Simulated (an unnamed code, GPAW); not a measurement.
# GaO (model structure): what the settings do to the optical spectrum, part 3 of 3

Aim: to see which settings the spectrum of GaO (model structure) depends on. The cell was made here by substitution or stacking, whether or not such a phase is known. It was built so: All S replaced by O in the R-3m structure of GaS. The cell is first relaxed with the unnamed code.

GPAW 26.7.0; DFT, LDA, plane-wave PAW (GPAW data sets), scalar-relativistic, RPA, optical limit.

So far. Step 9 (Scissors of 2 eV): ε∞ along x goes from 5.35 to 4.31. Step 10 (Coarser mesh, 6×6×6): Against step 4 (now k-mesh 6×6×6), the gap on the k-mesh stays at 0.71 eV.

**11. Dielectric function on the coarser mesh, 6×6×6**

A change of the response mesh tests the sum over the zone.

This step: DFT, LDA, plane-wave PAW (GPAW data sets), scalar-relativistic, RPA, optical limit (GPAW 26.7.0).

df.py reads:

```python
from gpaw.response.df import DielectricFunction

df = DielectricFunction('full.gpw', frequencies={'type': 'nonlinear', 'domega0': 0.03, 'omega2': 8},
                        ecut=50,
                        eta=0.2,
                        nbands=35,
                        txt='df.txt')
for direction in ['x']:
    df.get_dielectric_function(xc='RPA', direction=direction, filename=f'df_{direction}.csv')
```

Command:

```sh
OMP_NUM_THREADS=1 python df.py
```

Numbers of over 12 decimals in the logs are rounded to 6 here.

Log:

```text
Using integrator: PointIntegrator
NonLinearFrequencyDescriptor(from 0.000 to 50.231 eV, 466 points)
Nonperiodic BCs:  [False False False]
Using integrator: PointIntegrator
NonLinearFrequencyDescriptor(from 0.000 to 50.231 eV, 466 points)
Nonperiodic BCs:  [False False False]

Calculating chi0 body with:
    Ground state adapter containing:
    Number of spins: 1
    Number of kpoints: 216
    Number of irreducible kpoints: 68
    Number of completely occupied states: 9
    Number of partially occupied states: 9

    Linear response parametrization:
    q_c: [0.0, 0.0, 0.0]
[...]
Calculating chi0 optical extensions with:
    Ground state adapter containing:
    Number of spins: 1
    Number of kpoints: 216
    Number of irreducible kpoints: 68
    Number of completely occupied states: 9
    Number of partially occupied states: 9

    Linear response parametrization:
    Number of frequency points: 466
    Planewave cutoff: 50.0
    Number of bands: 35
    Number of planewaves: 37
    Broadening (eta): 0.2
Integrating chi0 head and wings.

Symmetries of q_c:
    Direct symmetries (Uq -> q): 4
    Indirect symmetries (TUq -> q): 0
In total 4 allowed symmetries.

68 groups of equivalent kpoints. 68.518519% reduction.

Integral kind: spectral function wings
```

Read-outs, printed or worked out from the files:

* electronic dielectric constant ε∞ along x: 5.369

The sum runs over mesh points 0.40 Å⁻¹ apart with no interpolation, so peaks are partly noise of the mesh; over so small a direct gap single mesh points weigh heavily, so ε∞, n and their changes from run to run can be far off.

The runs together. Im ε against photon energy; read off at these points:

```
photon energy (eV)  base run  dielectric function on the coarser mesh, 6×6×6
              0.00         0                                               0
              0.50    0.0342                                          0.0315
              1.00    0.0811                                          0.0694
              1.50     0.216                                           0.125
              2.00     0.377                                           0.238
              2.50     0.532                                           0.641
              3.00      1.52                                            1.78
              3.50      3.92                                            3.10
              4.00      5.19                                            5.35
              4.11      5.35                                            5.43
              4.50      4.70                                            5.79
              5.00      4.05                                            3.41
              5.50      3.54                                            3.03
              6.00      4.18                                            4.24
              6.50      4.02                                            3.58
              7.00      4.37                                            4.59
              7.50      4.08                                            4.25
              8.00      3.66                                            4.23
              8.50      3.92                                            3.94
              9.00      4.25                                            3.23
              9.50      3.58                                            3.51
             10.00      4.52                                            4.47
             10.17      4.73                                            4.68
             10.50      4.65                                            4.72
             11.00      3.14                                            3.63
             11.50      2.51                                            2.19
             12.00      2.14                                            1.89
             12.50      1.98                                            1.96
             13.00      2.02                                            2.38
             13.50      2.07                                            2.18
             14.00      2.14                                            1.87
             14.50      1.98                                            2.12
             15.00      1.84                                            1.79
             15.50      1.58                                            1.66
             16.00      1.21                                            1.11
             16.50     0.924                                            1.06
             17.00      1.03                                            1.04
             17.50      1.13                                            1.01
             18.00     0.952                                           0.942
             18.50     0.743                                           0.759
             19.00     0.648                                           0.624
             19.50     0.613                                           0.666
```

ε∞ along x goes from 5.35 to 5.37.

**12. Result**

Missteps, static runs and runs along another axis are left out of this table.

The runs compared:

```
no.                                             run  electronic dielectric constant ε∞ along x
  1                        dielectric function, RPA                                      5.354
  2          bootstrap kernel with scissors of 2 eV                                      5.074
  3                              broadening, 0.3 eV                                      5.346
  4                                scissors of 2 eV                                      4.315
  5  dielectric function on the coarser mesh, 6×6×6                                      5.369
```

**13. Summary of results**

```yaml
electronic_dielectric_constant_eps_infinity_mean_over_x_y_and_z_by_symmetry_where_fewer_were_run_rpa: 5.76
```

ε∞ moves most in “scissors of 2 eV, E ∥ x” (-19 %), “bootstrap kernel with scissors of 2 eV, E ∥ x” (-5 %) and “local-field cutoff, 100 eV, E ∥ z” (-1 %). It changes by under 1 % in “dielectric function on the coarser mesh, 6×6×6, E ∥ x” and “broadening, 0.3 eV, E ∥ x”. On the mesh the gap is 0.71 eV and the least direct gap 0.71 eV. Across the runs of step 12 the electronic dielectric constant ε∞ along x runs from 4.31 (scissors of 2 eV) to 5.37 (dielectric function on the coarser mesh, 6×6×6). In the base spectrum excitons and phonon-assisted transitions are missing; LDA gaps are as a rule too small, which pulls the onset down and ε∞ up. Long-range and bootstrap kernels model the attraction of electron and hole only roughly. In this version of GPAW the matrix elements of the optical limit are incomplete, which can lower ε − 1 by up to a tenth where first-row anions or d states rule, and shift it by more in d metals. In the base run the sum runs over mesh points 0.24 Å⁻¹ apart with no interpolation, so peaks are partly noise of the mesh; over so small a direct gap single mesh points weigh heavily, so ε∞, n and their changes from run to run can be far off.

[Machine, clock and banner lines and Python warnings are left out of the logs.]

[Logs are printed without paths, hosts, clocks, repeated set-up lines and the standing remarks that a program may print on its own settings, such as how far it seeks lower states.]

[Hosts, paths, dates, database ids (printed as entryN), source tags and the programs' standing remarks are cut or masked in the printed files.]
